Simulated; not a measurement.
**GdMg3: which magnetic order is lowest**

Does GdMg3 prefer parallel or opposed moments?

Main program and level: unnamed code; PBE with U = 6 eV on Gd f; plane-wave spin-polarised DFT, collinear, default PAW files, self-consistent single point.

In doubt: couplings from runs with rigid moments are approximate, which bears on exchange couplings and what follows from them.

**1. Starting point**

Symmetry: Fm-3m, No. 225, cubic system. Conventional cell: a = 7.310 Å, b = 7.310 Å, c = 7.310 Å, α = 90.00°, β = 90.00°, γ = 90.00°. Nearest to Gd lie 8 Mg at 3.17 Å. Mg has 8 Mg at 3.17 Å nearest. Mg has 4 Gd at 3.17 Å and 4 Mg at 3.17 Å nearest. Farther neighbours are not listed.

**2. Start 1: ferro +**

A self-consistent run from these starting moments shows which magnetic state they lead to.

All moments start parallel, the simplest order.

Contents of input.yaml:

```yaml
crystal:
  lattice:
    - [0.0, 3.655, 3.655]
    - [3.655, 0.0, 3.655]
    - [3.655, 3.655, 0.0]
  atoms:
    - { symbol: Gd, position: [0.0, 0.0, 0.0], spin: 7.0 }
    - { symbol: Mg, position: [0.5, 0.5, 0.5] }
    - { symbol: Mg, position: [0.25, 0.25, 0.25] }
    - { symbol: Mg, position: [0.75, 0.75, 0.75] }
magnetization:
  spin_polarized: true
kpoints:
  mp_grid: { grid: [10, 10, 10] }
hamiltonian:
  xc: pbe
  hubbard: { sites: [{ species: Gd, l: f, u_eff: 6.0 }] }
scf:
  occupations: { method: fermi_dirac, width: 0.1 }
checkpoint:
  write: ground.run
  compress: false
  write_wavefunctions: false
  write_every: 100000
```

Launch:

```
> dft run input.yaml --threads 2 --pin off --max-ram 5120MiB --backend cpu --events-out ev --progress --plain --runs-dir out
```

Numbers of over 12 decimals in the logs are rounded to 6 here.

The log of the run:

```text
Gd: projections on atomic orbitals take those of the free atom [Kr 4d10] 4f7 5s2 5p6 5d1 6s2, of charge +0.00 (hamiltonian.pseudopotentials.projection_atoms); the dataset's partial waves leave at most 2.5e-4 of an orbital's norm unspanned inside its sphere
Mg: projections on atomic orbitals take those of the free atom [He] 2s2 2p6 3s2, of charge +0.00 (hamiltonian.pseudopotentials.projection_atoms); the dataset's partial waves leave at most 2.0e-8 of an orbital's norm unspanned inside its sphere
Engine: dft, aarch64-unknown-linux-gnu
Pseudopotentials: kind: paw
Pseudopotential: Gd, paw, valence charge 18, recommended cutoff 420 eV (normal), Gd.paw
Pseudopotential: Mg, paw, valence charge 10, recommended cutoff 420 eV (normal), Mg.paw
Functional definition: PBE
  parameter kappa = 0.804
  parameter beta = 0.066725
  exchange = pbe_x(kappa = kappa, mu = beta*pi^2/3)
  correlation = pbe_c(beta = beta)
Crystal: 4 atoms, lattice volume = 97.654 Å³
Basis set: ecut = 420 eV, 1917 PW (Γ)
Bands: 33, of which v1, the nominal top of the filled ones, is band 24 counted from 1 (23 counted from 0)
Symmetry: 48 space group operations
Space group: Fm-3m (ITA 225), of the structure as read, at distance tolerance 4.6e-5 Å
Magnetic group: BNS 225.116 (UNI 1618), of the structure as read, at distance tolerance 4.6e-5 Å
k-points: 47 of 1000
Non-local potential: Gd, projectors of the file, l = 0: 3, l = 1: 2, l = 2: 2, l = 3: 3
Non-local potential: Mg, projectors of the file, l = 0: 3, l = 1: 2, l = 2: 1
PAW form: soft (Blöchl's): semilocal exchange-correlation on the pseudo side does not see the compensation charge
PAW one-centre angular grid: Gd, 590 points (default); XC on 64 Gauss nodes
PAW one-centre angular grid: Mg, 110 points (default); XC on 64 Gauss nodes
Initial density: superposition of atomic densities (chi_scale 0.1, normalization cell)
Starting moments: Σ|m| = 7 μB on 1 of 4 sites
Initial wavefunctions: pseudopotential atomic-orbital guess
Functional: x = pbe(κ = 0.804, μ = 0.219515), c = pbe(β = 0.066725)
iter 1 solved again at ethr=1.35e-3 eV; its pass at ethr=3.10e-3 eV (dr2=6.47e-1 eV) is discarded
SCF iter   1: F=—  HF=-15102.847634 eV  |F-HF|=—  |Δ(HF+E_count)|=         —  Δρ=2.98e-2 (↑9.10e-3 ↓2.98e-2)  dr2=6.46e-1  dr2_m=2.75e-1  M=7.228 μB ∫|m|=7.290 μB  β_m=0.30  ethr=1.35e-3  ⟨swp⟩=1.0  Hψ=16638  notcnv=0
Mixer restart at iter 1: flushing history
preconditioner: auto → Kerker (q_TF=auto, 2.424 Å⁻¹)  [metal: Δε(μ)=0.021 eV  Ē_g=7.282 eV  σ=0.100 eV  W_gap=0.05  n_scr=14 (ndim 8)  ℏωp=15.0 eV  f_vac=0.000  D(μ)=2.38/eV (n_scr^D=14)]
spin=Collinear: Kerker preconditioning applied to the charge; magnetization (m = ρ↑ − ρ↓) channel mixes plain (no charge-response kernel on spin).
SCF iter   2: F=—  HF=-15103.204653 eV  |F-HF|=—  |Δ(HF+E_count)|=   3.57e-1  Δρ=2.50e-2 (↑8.28e-3 ↓2.50e-2)  dr2=4.42e-1  dr2_m=2.05e-1  M=7.279 μB ∫|m|=7.349 μB  β_m=0.38  ethr=1.35e-3  ⟨swp⟩=2.6  Hψ=4394  notcnv=0
SCF iter   3: F=—  HF=-15103.893914 eV  |F-HF|=—  |Δ(HF+E_count)|=   6.89e-1  Δρ=5.54e-3 (↑2.53e-3 ↓5.54e-3)  dr2=6.15e-2  dr2_m=4.32e-3  M=7.364 μB ∫|m|=7.451 μB  β_m=0.51  ethr=9.21e-4  ⟨swp⟩=2.9  Hψ=6643  notcnv=0  defer=3
SCF iter   4: F=—  HF=-15103.863819 eV  |F-HF|=—  |Δ(HF+E_count)|=   3.01e-2  Δρ=2.81e-3 (↑1.40e-3 ↓2.81e-3)  dr2=7.62e-3  dr2_m=2.70e-3  M=7.379 μB ∫|m|=7.476 μB  β_m=0.76  ethr=1.28e-4  ⟨swp⟩=2.5  Hψ=6623  notcnv=0
SCF iter   5: F=—  HF=-15103.886682 eV  |F-HF|=—  |Δ(HF+E_count)|=   2.29e-2  Δρ=1.45e-3 (↑7.96e-4 ↓1.45e-3)  dr2=5.86e-3  dr2_m=2.09e-4  M=7.373 μB ∫|m|=7.469 μB  β_m=0.80  ethr=1.59e-5  ⟨swp⟩=2.2  Hψ=5748  notcnv=0  defer=4
SCF iter   6: F=—  HF=-15103.886431 eV  |F-HF|=—  |Δ(HF+E_count)|=   2.51e-4  Δρ=5.26e-4 (↑2.76e-4 ↓5.26e-4)  dr2=7.01e-4  dr2_m=3.47e-5  M=7.377 μB ∫|m|=7.476 μB  β_m=0.90  ethr=1.22e-5  ⟨swp⟩=2.0  Hψ=5756  notcnv=0  defer=4
SCF iter   7: F=—  HF=-15103.886530 eV  |F-HF|=—  |Δ(HF+E_count)|=   9.96e-5  Δρ=9.72e-5 (↑5.85e-5 ↓9.72e-5)  dr2=2.57e-5  dr2_m=8.32e-7  M=7.378 μB ∫|m|=7.479 μB  β_m=0.95  ethr=1.46e-6  ⟨swp⟩=2.0  Hψ=5069  notcnv=0  defer=4
SCF iter   8: F=—  HF=-15103.886532 eV  |F-HF|=—  |Δ(HF+E_count)|=   1.89e-6  Δρ=1.84e-5 (↑8.43e-6 ↓1.84e-5)  dr2=6.95e-7  dr2_m=5.45e-8  M=7.379 μB ∫|m|=7.479 μB  β_m=0.93  ethr=5.35e-8  ⟨swp⟩=2.0  Hψ=4167  notcnv=0  defer=4
SCF iter   9: F=—  HF=-15103.886533 eV  |F-HF|=—  |Δ(HF+E_count)|=   1.24e-7  Δρ=4.80e-6 (↑2.54e-6 ↓4.80e-6)  dr2=3.56e-8  dr2_m=5.85e-9  M=7.379 μB ∫|m|=7.479 μB  β_m=0.94  ethr=1.45e-9  ⟨swp⟩=2.0  Hψ=5425  notcnv=0  defer=4
SCF iter  10: F=-15103.886533 eV  HF=-15103.886533 eV  |F-HF|=1.36e-9  |Δ(HF+E_count)|=   1.53e-8  Δρ=1.23e-6 (↑7.82e-7 ↓1.23e-6)  dr2=4.30e-9  dr2_m=1.99e-10  M=7.379 μB ∫|m|=7.479 μB  ethr=7.41e-11  ⟨swp⟩=1.0  Hψ=8872  notcnv=0
SCF 1 converged in 10 iterations: F = -15103.886533 eV  dr2 = 4.30e-9
  greatest PAW one-centre occupation: 1.000 electrons in one spin orbital (limit 2), on the Mg atom at site 3 (counted from 0), in its partial waves of l = 0
SCF converged after 10 iterations
Magnetization: 7.3789 μB (27.6894 up, 20.3106 down)
Absolute magnetization: 7.4799 μB (∫|ρ↑−ρ↓|, with the PAW one-centre terms)
Spin contamination: 0.0305 ħ² per cell (⟨S²⟩ above its minimum at these occupations)
Per-site moments (μB) at R_I (Å): [(7.195122, 1.305696), (-0.028503, 1.305696), (0.014870, 1.305696), (0.014870, 1.305696)]
Free energy (F): -15103.886533 eV
Harris-Foulkes:  -15103.886533 eV  (|F-HF|=1.36e-9)
Internal energy: -15103.825669 eV  (E = F + TS)
E sigma→0 (E₀):  -15103.856101 eV
Entropy (-TS):   -0.060864 eV (-15.216 meV/atom)
Fermi energy:    8.109450 eV
--- Per-component energies (eV) ---
  E_band       = -1125.627912
  E_kinetic    = 630.273480
  E_local      = -6958.672584  (includes V_loc(G=0)·N_el)
  E_nonlocal   = 571.389277
  E_hartree    = 2600.376631
  E_xc         = -319.995937
  E_vxc        = -364.809162  (∫ρ·V_xc dr)
  E_hubbard    = 0.030990  (on-site DFT+U / exact-exchange correction)
  E_vhub       = -20.958726  (the Hubbard potential's part of the band-sum identity)
  E_paw        = -7323.710629  (= ΣΔE_a)
  E_vpaw       = -183.600947  (= ΣTr[D̂ρ^β])
  E_aug_tail   = -0.000007  (compensation charges beyond the density's cutoff)
  E_ewald      = -4303.516889
  E_smearing   = -0.060864  (= −TS)
  E_closure    = -0.000000  (closes the sum)
  Σ components = -15103.886533   (vs F -15103.886533, Δ=0.00e0)
Occupation matrices written to <dir>
```

Elapsed: 11 s, on 2 threads of Arm Neoverse V2, shared host; peak memory 0.58 GiB; 21 s of CPU time.

Site moment by atom:

```csv
atom,site moment (μB)
Gd1,7.20
Mg2,-0.03
Mg3,0.01
Mg4,0.01
```

The run ends ferromagnetic, with moments up to 7.20 μB.

**3. Order 2, typed as antiferro q=(0,1/2,1/2) +−**

Wavevectors q are in fractions of the reciprocal vectors of the first cell as typed.

Opposed moments come next; the k mesh has the same density, so that energies compare.

The cell is doubled to 8 atoms to hold this order.

input.yaml, the sections that differ from step 2:

```yaml
crystal:
  lattice:
    - [0.0, 3.655, 3.655]
    - [7.31, 0.0, 7.31]
    - [7.31, 3.655, 3.655]
  atoms:
    - { symbol: Gd, position: [0.0, 0.0, 0.0], spin: 7.0 }
    - { symbol: Gd, position: [0.0, 0.5, 0.0], spin: -7.0 }
    - { symbol: Mg, position: [0.5, 0.0, 0.5] }
    - { symbol: Mg, position: [0.5, 0.5, 0.5] }
    - { symbol: Mg, position: [0.25, 0.0, 0.25] }
    - { symbol: Mg, position: [0.25, 0.5, 0.25] }
    - { symbol: Mg, position: [0.75, 0.0, 0.75] }
    - { symbol: Mg, position: [0.75, 0.5, 0.75] }
kpoints:
  mp_grid: { grid: [10, 5, 10] }
output:
  write_density: true
  write_potential: true
  elf: true
  volumetric_format: npy
# magnetization, hamiltonian, scf, checkpoint: as in step 2
```

The log of the run:

```text
basis.fft_grid_basis auto: the FFT boxes are laid along the combinations [[1, 0, 0], [-1, 1, 0], [0, -1, 1]] of the cell's own vectors, 5.169, 8.953 and 5.169 Å long. The dense box has 36×60×36 points. Along the cell's own vectors, as sized, it would have 36×72×60, 2.00 times as many. basis.fft_grid_basis: typed keeps the cell's own vectors: state it where this run's energies or levels are differenced outside the eng [...]
[...]
Crystal: 8 atoms, lattice volume = 195.309 Å³
Basis set: ecut = 420 eV, 3841 PW (Γ), FFT grids on a1, −a1+a2, −a2+a3
Bands: 66, of which v1, the nominal top of the filled ones, is band 48 counted from 1 (47 counted from 0)
Symmetry: 16 space group operations
[...]
k-points: 63 of 500
[...]
Starting moments: Σ|m| = 14 μB on 2 of 8 sites
Starting magnetic order: antiferromagnet; a translation exchanges its spin sublattices: spin-degenerate at every k-point
[...]
SCF iter  11: F=-30207.821234 eV  HF=-30207.821234 eV  |F-HF|=6.91e-11  |Δ(HF+E_count)|=   1.06e-8  Δρ=1.34e-7 (↑1.34e-7 ↓1.34e-7)  dr2=2.02e-10  dr2_m=6.65e-12  M=0.000 μB ∫|m|=15.517 μB  ethr=1.76e-11  ⟨swp⟩=6.3  Hψ=14424  notcnv=0
SCF 1 converged in 11 iterations: F = -30207.821234 eV  dr2 = 2.02e-10
[...]
SCF converged after 11 iterations
Magnetization: 0.0000 μB (48.0000 up, 48.0000 down)
Absolute magnetization: 15.5184 μB (∫|ρ↑−ρ↓|, with the PAW one-centre terms)
[...]
Per-site moments (μB) at R_I (Å): [(7.275148, 1.305696), (-7.275148, 1.305696), (0.000259597, 1.305696), (-0.000259597, 1.305696), (-2.5137894448881414e-16, 1.305696), (2.4960447229606717e-16, 1.305696), (-6.839399632382494e-17, 1.305696), (-2.0192800059710625e-16, 1.305696)]
Free energy (F): -30207.821234 eV
[...]
Internal energy: -30207.691259 eV  (E = F + TS)
E sigma→0 (E₀):  -30207.756247 eV
Entropy (-TS):   -0.129976 eV (-16.247 meV/atom)
Fermi energy:    8.120343 eV
[...]
--- Band table (eV; the first three rows and the last of 126) ---
  k-point 0 ↑: bands = [... 44 lower, 7.3839, 7.4461, 7.5679, 7.5679, 8.1667, 8.8597, 9.0305, 9.9258, ... 14 higher]
  k-point 1 ↑: bands = [... 44 lower, 7.2955, 7.4059, 7.4673, 7.5378, 8.5953, 8.7089, 8.9428, 9.8592, ... 14 higher]
  k-point 2 ↑: bands = [... 44 lower, 7.3490, 7.3979, 7.4788, 7.5310, 8.5637, 8.5660, 9.2847, 9.4955, ... 14 higher]
  k-point 62 ↓: bands = [... 44 lower, 5.4193, 5.8668, 6.2938, 8.5211, 8.5211, 9.0008, 9.3466, 9.3466, ... 14 higher]
Occupation matrices written to <dir>
```

It took 48 s on 2 threads; peak memory 1.4 GiB; 95 s of CPU time.

Site moment by atom:

```csv
atom,site moment (μB)
Gd1,7.28
Gd2,-7.28
Mg3,0.00
Mg4,0.00
Mg5,0.00
Mg6,0.00
Mg7,0.00
Mg8,0.00
```

The run ends antiferromagnetic, with moments up to 7.28 μB, 6.02 meV an atom below the first run in free energy.

**4. Order 3, typed as antiferro q=(0,0,1/2) +−**

The density is converged from the given moments; the state reached depends on that start.

This order needs a doubled cell of 8 atoms.

This run holds the same structure in another cell (b 10.338 → 5.169 Å, c 8.953 → 10.338 Å, α 30.0 → 60.0°, β 54.7 → 60.0°).

input.yaml, the sections that differ from step 3:

```yaml
crystal:
  lattice:
    - [0.0, 3.655, 3.655]
    - [3.655, 0.0, 3.655]
    - [7.31, 7.31, 0.0]
  atoms:
    - { symbol: Gd, position: [0.0, 0.0, 0.0], spin: 7.0 }
    - { symbol: Gd, position: [0.0, 0.0, 0.5], spin: -7.0 }
    - { symbol: Mg, position: [0.5, 0.5, 0.25] }
    - { symbol: Mg, position: [0.5, 0.5, 0.75] }
    - { symbol: Mg, position: [0.25, 0.25, 0.125] }
    - { symbol: Mg, position: [0.25, 0.25, 0.625] }
    - { symbol: Mg, position: [0.75, 0.75, 0.375] }
    - { symbol: Mg, position: [0.75, 0.75, 0.875] }
kpoints:
  mp_grid: { grid: [10, 10, 5] }
# magnetization, hamiltonian, scf, checkpoint: as in step 3
# output: removed
```

The log of the run:

```text
[...]
Crystal: 8 atoms, lattice volume = 195.309 Å³
Basis set: ecut = 420 eV, 3833 PW (Γ)
Bands: 66, of which v1, the nominal top of the filled ones, is band 48 counted from 1 (47 counted from 0)
Symmetry: 12 space group operations
[...]
k-points: 58 of 500
[...]
Starting moments: Σ|m| = 14 μB on 2 of 8 sites
[...]
Free energy (F): -30207.834498 eV
[...]
Internal energy: -30207.708689 eV  (E = F + TS)
E sigma→0 (E₀):  -30207.771593 eV
Entropy (-TS):   -0.125810 eV (-15.726 meV/atom)
Fermi energy:    8.118826 eV
[...]
Occupation matrices written to <dir>
[key lines of the parts left out:]
SCF converged after 11 iterations
Magnetization: 0.0000 μB (48.0000 up, 48.0000 down)
```

Elapsed: 39 s, on 2 threads; peak memory 1.3 GiB; 77 s of CPU time.

Site moment by atom:

```csv
atom,site moment (μB)
Gd1,7.30
Gd2,-7.30
Mg3,0.00
Mg4,0.00
Mg5,0.01
Mg6,-0.01
Mg7,-0.01
Mg8,0.01
```

The run ends antiferromagnetic, with moments up to 7.30 μB, 7.68 meV an atom below the first run in free energy.

**5. Ranking**

Lowest of the starts tried; no proof of the ground state. Ranking, by row:

```csv
typed order,final state,order kept,energy over the lowest (meV an atom),energy (meV a magnetic atom),largest moment (μB),net moment (μB a cell),atoms
"antiferro q=(0,0,1/2) +-",antiferromagnetic,yes,0,0,7.297,0,8
"antiferro q=(0,1/2,1/2) +-",antiferromagnetic,yes,1.658,6.632,7.275,0,8
ferro +,ferromagnetic,yes,7.679,30.72,7.195,7.379,4
```

**6. Against a Heisenberg model**

Couplings from a run on the lowest state (rigid moments), the nearest shells, then any above a tenth of the largest J:

```csv
pair,distance (Å),mean J (meV),range within the shell (meV)
Gd–Gd,5.17,-1.39,0.52
Gd–Gd,7.31,-0.647,0
Gd–Gd,8.95,0.201,0.047
```

With E = −Σ J e·e over ordered pairs, summed pair by pair out to 10.34 Å, the orders cost (meV a magnetic atom):

```csv
typed order,self-consistent,from the couplings
"antiferro q=(0,0,1/2) +-",0.0,0.0
"antiferro q=(0,1/2,1/2) +-",6.6,7.0
ferro +,30.7,22.9
```

**7. Outcome**

```
lowest state found                : antiferromagnetic (typed antiferro q=(0,0,1/2) +−)
largest site moment in that state : 7.30 μB
net moment a cell in that state   : 0 μB
next state                        : antiferromagnetic, 6.63 meV a magnetic atom higher
```

**Reading.** Of the runs that finished, the antiferromagnetic state from the start «antiferro q=(0,0,1/2) +−» lies lowest, with moments up to 7.30 μB, 6.6 meV a magnetic atom below the next, another antiferromagnetic state. The moments on Gd change by no more than 2 % between the orders, so they keep their size. The couplings rank the orders as the self-consistent runs do; the largest miss is 7.85 meV, on an order at 30.7 meV. These are free energies at a smearing of 0.1 eV; extrapolated to zero width the step to the next state is 7.67 meV a magnetic atom.

**Limits.** Only free energies at a smearing of 0.1 eV are compared; with states at the Fermi level the differences shift at zero width. Only 3 distinct end states were reached, which is no proof of the ground state: further patterns and wavevectors are not in the ranking. The cell is a database entry; whether it is the phase that this substance takes at low temperature was not checked, so the results belong to this structure alone. The 4f shell is half filled, so it carries no orbital moment to first order.

[Logs and program files are shortened in this print: banners, set-up blocks, solver, clock and traceback lines can be left out without a mark of their own.]

[Logs are printed without paths, hosts, clocks, repeated set-up lines and the standing remarks that a program may print on its own settings, such as how far it seeks lower states.]

[Hosts, paths, dates, database ids (printed as entryN), source tags and the programs' standing remarks are cut or masked in the printed files.]

[Where a cell is said to come from a database of computed structures, the database is the Materials Project.]
